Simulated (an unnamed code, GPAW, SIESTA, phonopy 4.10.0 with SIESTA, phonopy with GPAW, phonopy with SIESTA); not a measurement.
# BaZrO3 (Pm-3m): frozen phonons in the unit cell, part 2 of 2

Is this structure of BaZrO3 (Pm-3m) stable at the zone centre, and do the programs agree?

GPAW 26.7.0; DFT LDA, scalar-relativistic, plane waves, GPAW PAW setups (first level; the others are named where they enter).

So far. Step 2 (A first look): A gap of 3.1 eV opens on this mesh, so the crystal is taken as an insulator; the start stands at -5.2 GPa. Step 5 (From forces to phonons, GPAW LDA (own cell)): The lowest optical mode at Γ lies at 105 cm⁻¹.

**7. Displaced cells, SIESTA LDA DZP (own cell)**

Level of this step: DFT LDA, numerical atomic orbitals (DZP), PseudoDojo norm-conserving pseudopotentials converted to PSML (SIESTA).

File forces.py:

```python
import os
import numpy as np
from ase.io import read, write
from ase.units import Rydberg
from ase.calculators.siesta import Siesta
from ase.calculators.siesta.parameters import Species
from glob import glob

def calculator(label):
    return Siesta(label='siesta', directory=label, command='mpirun -n 4 siesta < PREFIX.fdf > PREFIX.out', xc='PW92', basis_set='DZP',
                  energy_shift=0.005 * Rydberg, mesh_cutoff=800 * Rydberg, spin='non-polarized', pseudo_path=os.path.abspath('pseudo'), symlink_pseudos=True,
                  species=[Species(symbol=e, basis_set='DZP', pseudopotential=e + '.psml') for e in ['Ba', 'Zr', 'O']],
                  fdf_arguments={'kgrid.MonkhorstPack': ['6 0 0 0.0', '0 6 0 0.0', '0 0 6 0.0'], 'SCF.DM.Tolerance': 1e-6, 'MaxSCFIterations': 200, 'SCF.MustConverge': True,
                                 'ElectronicTemperature': '0.01 eV', 'SCF.Mixer.Weight': 0.2, 'SCF.Mixer.History': 8, 'Diag.ParallelOverK': True,
                                 'Grid.CellSampling': ['0.5 0.5 0.0', '0.5 0.0 0.5', '0.0 0.5 0.5']})

forces = []
for name in sorted(glob('POSCAR-*')):
    atoms = read(name, format='vasp')
    atoms.calc = calculator(name.replace('POSCAR', 'disp'))
    forces.append(atoms.get_forces())
    print(name, 'energy', round(atoms.get_potential_energy(), 6), 'eV  largest force', round(float(abs(forces[-1]).max()), 5), 'eV/A', flush=True)
np.save('forces.npy', np.array(forces))
```

File POSCAR:

```
Ba Zr O 
 1.0000000000000000
     4.1852124000000019    0.0000000000000000    0.0000000000000000
     0.0000000000000000    4.1852124000000019    0.0000000000000000
     0.0000000000000000    0.0000000000000000    4.1852124000000019
 Ba  Zr  O  
   1   1   3
Direct
  0.0000000000000000  0.0000000000000000  0.0000000000000000
  0.5000000000000000  0.5000000000000000  0.5000000000000000
  0.0000000000000000  0.5000000000000000  0.5000000000000000
  0.5000000000000000  0.0000000000000000  0.5000000000000000
  0.5000000000000000  0.5000000000000000  0.0000000000000000
```

File displace.py:

```python
import phonopy
from phonopy.interface.calculator import read_crystal_structure, write_supercells_with_displacements

cell, info = read_crystal_structure('POSCAR', interface_mode='vasp')
ph = phonopy.Phonopy(cell, supercell_matrix=[1, 1, 1], primitive_matrix='P')
ph.generate_displacements(distance=0.02)
write_supercells_with_displacements('vasp', ph.supercell, ph.supercells_with_displacements)
ph.save('phonopy_disp.yaml')
print(len(ph.supercells_with_displacements), 'displaced supercells of', len(ph.supercell), 'atoms')
```

Run with:

```bash
$ python displace.py
$ python forces.py
```

Output:

```text
POSCAR-001 energy -3500.86065 eV  largest force 0.09389 eV/A
POSCAR-002 energy -3500.859734 eV  largest force 0.18754 eV/A
POSCAR-003 energy -3500.859897 eV  largest force 0.19844 eV/A
```

Worked out from the results:

| Property | Result |
| --- | --- |
| net force left over, by displaced cell | 7.00e-5, 0.00104, 3.20e-4 eV/Å |

The largest force components lie between 0.094 and 0.20 eV/Å.

**8. Force constants by phonopy, SIESTA LDA DZP (own cell)**

File phonons.py:

```python
import numpy as np
import phonopy

ph = phonopy.load('phonopy_disp.yaml', produce_fc=False, is_nac=False)
f = np.load('forces.npy')
ph.forces = f - f.mean(axis=1, keepdims=True)
ph.produce_force_constants()
ph.symmetrize_force_constants()
ph.run_qpoints([[0, 0, 0]])
print('THz', np.round(ph.qpoints.frequencies[0], 3))
ph.set_irreps([0, 0, 0], degeneracy_tolerance=0.05)
ph.show_irreps()
```

Run with:

```bash
$ python phonons.py
```

Output:

```text
THz [-0.     0.     0.     3.83   3.83   3.83   5.863  5.863  5.863  5.876
  5.876  5.876 15.772 15.772 15.772]

-------------------------------
  Irreducible representations
-------------------------------
q-point: [0. 0. 0.]
Point group: m-3m
Point group at q-point: m-3m

Original rotation matrices:

     1         2         3         4         5         6
 --------  --------  --------  --------  --------  --------
  1  0  0  -1  0  0   0 -1  0   0  1  0  -1  0  0   1  0  0
  0  1  0   0 -1  0   1  0  0  -1  0  0   0 -1  0   0  1  0
  0  0  1   0  0 -1   0  0  1   0  0 -1   0  0  1   0  0 -1

     7         8         9        10        11        12
 --------  --------  --------  --------  --------  --------
  0  1  0   0 -1  0   1  0  0  -1  0  0   0 -1  0   0  1  0
 -1  0  0   1  0  0   0 -1  0   0  1  0  -1  0  0   1  0  0
  0  0  1   0  0 -1   0  0 -1   0  0  1   0  0 -1   0  0  1

    13        14        15        16        17        18
 --------  --------  --------  --------  --------  --------
 -1  0  0   1  0  0   0  1  0   0 -1  0   0  0  1   0  0 -1
  0  1  0   0 -1  0   1  0  0  -1  0  0   1  0  0  -1  0  0
  0  0 -1   0  0  1   0  0 -1   0  0  1   0  1  0   0 -1  0

    19        20        21        22        23        24
 --------  --------  --------  --------  --------  --------
  0  0  1   0  0 -1   0  0  1   0  0 -1   0  0  1   0  0 -1
  0 -1  0   0  1  0  -1  0  0   1  0  0   0  1  0   0 -1  0
  1  0  0  -1  0  0   0 -1  0   0  1  0  -1  0  0   1  0  0

    25        26        27        28        29        30
 --------  --------  --------  --------  --------  --------
  0  0 -1   0  0  1   0  0 -1   0  0  1   0  0 -1   0  0  1
  1  0  0  -1  0  0   0 -1  0   0  1  0  -1  0  0   1  0  0
  0 -1  0   0  1  0  -1  0  0   1  0  0   0  1  0   0 -1  0

    31        32        33        34        35        36
 --------  --------  --------  --------  --------  --------
  0  0 -1   0  0  1   0  1  0   0 -1  0   1  0  0  -1  0  0
[...]
37        38        39        40        41        42
 --------  --------  --------  --------  --------  --------
[...]
43        44        45        46        47        48
 --------  --------  --------  --------  --------  --------
[...]
Transformation matrix:

 1.000  0.000  0.000
 0.000  1.000  0.000
 0.000  0.000  1.000

Rotation matrices after transformation matrix:

     E         i        C4        S4       C4^2       sgh
 --------  --------  --------  --------  --------  --------
[...]
C4        S4       C4^2       sgh       C2        sgd
 --------  --------  --------  --------  --------  --------
[...]
C4^2       sgh       C2        sgd       C3        S6
 --------  --------  --------  --------  --------  --------
[...]
C2        sgd       C3        S6        C4        S4
 --------  --------  --------  --------  --------  --------
[...]
C3        S6        C2        sgd       C3        S6
 --------  --------  --------  --------  --------  --------
[...]
C4        S4        C3        S6        C4        S4
 --------  --------  --------  --------  --------  --------
[...]
0  1  0   0 -1  0   0  0  1   0  0 -1   0  0  1   0  0 -1
  1  0  0  -1  0  0   1  0  0  -1  0  0   0 -1  0   0  1  0

    C3        S6        C2        sgd       C3        S6
 --------  --------  --------  --------  --------  --------
  0 -1  0   0  1  0  -1  0  0   1  0  0   0 -1  0   0  1  0
  0  0  1   0  0 -1   0  0  1   0  0 -1   0  0 -1   0  0  1
 -1  0  0   1  0  0   0  1  0   0 -1  0   1  0  0  -1  0  0

    C2        sgd       C3        S6        C4        S4
 --------  --------  --------  --------  --------  --------
 -1  0  0   1  0  0   0  1  0   0 -1  0   1  0  0  -1  0  0
  0  0 -1   0  0  1   0  0 -1   0  0  1   0  0 -1   0  0  1
  0 -1  0   0  1  0  -1  0  0   1  0  0   0  1  0   0 -1  0

Character table:

  1 (  -0.000): T1u
    ( 3,   0.0) ( 3, 180.0) ( 1,   0.0) ( 1, 180.0) ( 1, 180.0) ( 1,   0.0)
    ( 1,   0.0) ( 1, 180.0) ( 1, 180.0) ( 1,   0.0) ( 1, 180.0) ( 1,   0.0)
    ( 1, 180.0) ( 1,   0.0) ( 1, 180.0) ( 1,   0.0) ( 0,   0.0) ( 0,   0.0)
    ( 1, 180.0) ( 1,   0.0) ( 0,   0.0) ( 0,   0.0) ( 1,   0.0) ( 1, 180.0)
    ( 0,   0.0) ( 0,   0.0) ( 1, 180.0) ( 1,   0.0) ( 0,   0.0) ( 0,   0.0)
    ( 1,   0.0) ( 1, 180.0) ( 0,   0.0) ( 0,   0.0) ( 1,   0.0) ( 1, 180.0)
    ( 0,   0.0) ( 0,   0.0) ( 1, 180.0) ( 1,   0.0) ( 0,   0.0) ( 0,   0.0)
    ( 1, 180.0) ( 1,   0.0) ( 0,   0.0) ( 0,   0.0) ( 1,   0.0) ( 1, 180.0)

  4 (   3.830): T1u
    ( 3,   0.0) ( 3, 180.0) ( 1,   0.0) ( 1, 180.0) ( 1, 180.0) ( 1,   0.0)
    ( 1,   0.0) ( 1, 180.0) ( 1, 180.0) ( 1,   0.0) ( 1, 180.0) ( 1,   0.0)
    ( 1, 180.0) ( 1,   0.0) ( 1, 180.0) ( 1,   0.0) ( 0,   0.0) ( 0,   0.0)
    ( 1, 180.0) ( 1,   0.0) ( 0,   0.0) ( 0,   0.0) ( 1,   0.0) ( 1, 180.0)
    ( 0,   0.0) ( 0,   0.0) ( 1, 180.0) ( 1,   0.0) ( 0,   0.0) ( 0,   0.0)
    ( 1,   0.0) ( 1, 180.0) ( 0,   0.0) ( 0,   0.0) ( 1,   0.0) ( 1, 180.0)
    ( 0,   0.0) ( 0,   0.0) ( 1, 180.0) ( 1,   0.0) ( 0,   0.0) ( 0,   0.0)
    ( 1, 180.0) ( 1,   0.0) ( 0,   0.0) ( 0,   0.0) ( 1,   0.0) ( 1, 180.0)

  7 (   5.863): Not found. Try adjusting tolerance value in IRREPS.
[...]
13 (  15.772): T1u
    ( 3,   0.0) ( 3, 180.0) ( 1,   0.0) ( 1, 180.0) ( 1, 180.0) ( 1,   0.0)
    ( 1,   0.0) ( 1, 180.0) ( 1, 180.0) ( 1,   0.0) ( 1, 180.0) ( 1,   0.0)
    ( 1, 180.0) ( 1,   0.0) ( 1, 180.0) ( 1,   0.0) ( 0,   0.0) ( 0,   0.0)
    ( 1, 180.0) ( 1,   0.0) ( 0,   0.0) ( 0,   0.0) ( 1,   0.0) ( 1, 180.0)
    ( 0,   0.0) ( 0,   0.0) ( 1, 180.0) ( 1,   0.0) ( 0,   0.0) ( 0,   0.0)
    ( 1,   0.0) ( 1, 180.0) ( 0,   0.0) ( 0,   0.0) ( 1,   0.0) ( 1, 180.0)
    ( 0,   0.0) ( 0,   0.0) ( 1, 180.0) ( 1,   0.0) ( 0,   0.0) ( 0,   0.0)
    ( 1, 180.0) ( 1,   0.0) ( 0,   0.0) ( 0,   0.0) ( 1,   0.0) ( 1, 180.0)
```

Worked out from the results:

* highest optical zone-centre mode (no LO-TO term): 526.1 cm⁻¹
* lowest optical zone-centre mode: 127.8 cm⁻¹

No LO-TO term; unit eigenvectors of the mass-weighted matrix. Modes at Γ, with each element's share of the kinetic energy:

```
mode  frequency (cm⁻¹)  Ba %  Zr %  O %
   1               0.0    50    33   17
   2               0.0    50    33   17
   3               0.0    50    33   17
   4             127.7    46    15   39
   5             127.7    46    15   39
   6             127.7    46    15   39
   7             195.6     0     0  100
   8             195.6     0     0  100
   9             195.6     0     0  100
  10             196.0     4    50   46
  11             196.0     4    50   46
  12             196.0     4    50   46
  13             526.1     0     2   98
  14             526.1     0     2   98
  15             526.1     0     2   98
```

The highest optical mode goes from 501 cm⁻¹ in the first level to 526 cm⁻¹, in a cell 3.2 % larger.

**9. Side by side: GPAW LDA 600 (own cell) and SIESTA LDA DZP (own cell)**

Modes are matched by rank at each shared wavevector, so modes of unlike symmetry can be paired where their order differs.

Worked out from the results:

```
root-mean-square difference : 19.21 cm⁻¹
largest difference          : 24.66 cm⁻¹
```

Mode numbers are those of the first run; the acoustic modes at Γ are left out. Frequencies side by side, by row:

```
q (reciprocal lattice)  mode  GPAW LDA 600 (own cell) (cm⁻¹)  SIESTA LDA DZP (own cell) (cm⁻¹)
                 0 0 0     4                           104.6                             127.8
                 0 0 0     5                           104.6                             127.8
                 0 0 0     6                           104.6                             127.8
                 0 0 0     7                           179.6                             195.6
                 0 0 0     8                           179.6                             195.6
                 0 0 0     9                           179.6                             195.6
                 0 0 0    10                           187.4                               196
                 0 0 0    11                           187.4                               196
                 0 0 0    12                           187.4                               196
                 0 0 0    13                           501.4                             526.1
                 0 0 0    14                           501.4                             526.1
                 0 0 0    15                           501.4                             526.1
```

The largest difference on the solved modes is 24.7 cm⁻¹, 4.9 % of the first level's highest frequency, between 501 and 526 cm⁻¹ as paired by rank.

**10. The ladder**

Results are set side by side.

Optical modes at the zone centre, no LO-TO term. Levels:

```
                    level  volume (Å³/atom)  highest (cm⁻¹)  median (cm⁻¹)  lowest optical (cm⁻¹)  imaginary modes
  GPAW LDA 600 (own cell)              14.2           501.4          183.5                  104.6                0
SIESTA LDA DZP (own cell)             14.66           526.1          195.8                  127.8                0
```

The highest mode spans 501.4 to 526.1 cm⁻¹ over the rows.

**11. Outcome**

| Quantity | Value |
| --- | --- |
| space group after relaxation | Pm-3m |
| highest and lowest optical mode, GPAW LDA 600 (own cell) | 501 and 105 cm⁻¹ |
| highest and lowest optical mode, SIESTA LDA DZP (own cell) | 526 and 128 cm⁻¹ |
| highest optical zone-centre mode (no LO-TO term) (first level) | 501.4 cm⁻¹ |

What this shows: With GPAW LDA the optical modes of BaZrO3 at the zone centre run from 105 to 501 cm⁻¹, so it is stable at Γ. Without the LO-TO term the highest polar mode is the transverse one. Each in its own relaxed cell, SIESTA LDA DZP misses GPAW LDA 600 by 3.8 % of its highest frequency (root mean square). Where modes are paired by rank, a crossing of modes can hide larger changes than these shares show. No row of the table has an imaginary mode at the zone centre; other wavevectors were not solved. No LO-TO term was added to the displaced-cell results, so polar modes near Γ lack their splitting. These are harmonic frequencies at zero temperature: anharmonic shifts and linewidths and thermal expansion are left out. Spin-orbit coupling is left out, which can matter for the heavy elements here.

[Host names and launcher messages were left out of these logs when they were recorded.]

[Logs are printed without paths, hosts, clocks, repeated set-up lines and the standing remarks that a program may print on its own settings, such as how far it seeks lower states.]

[Hosts, paths, dates, database ids (printed as entryN), source tags and the programs' standing remarks are cut or masked in the printed files.]
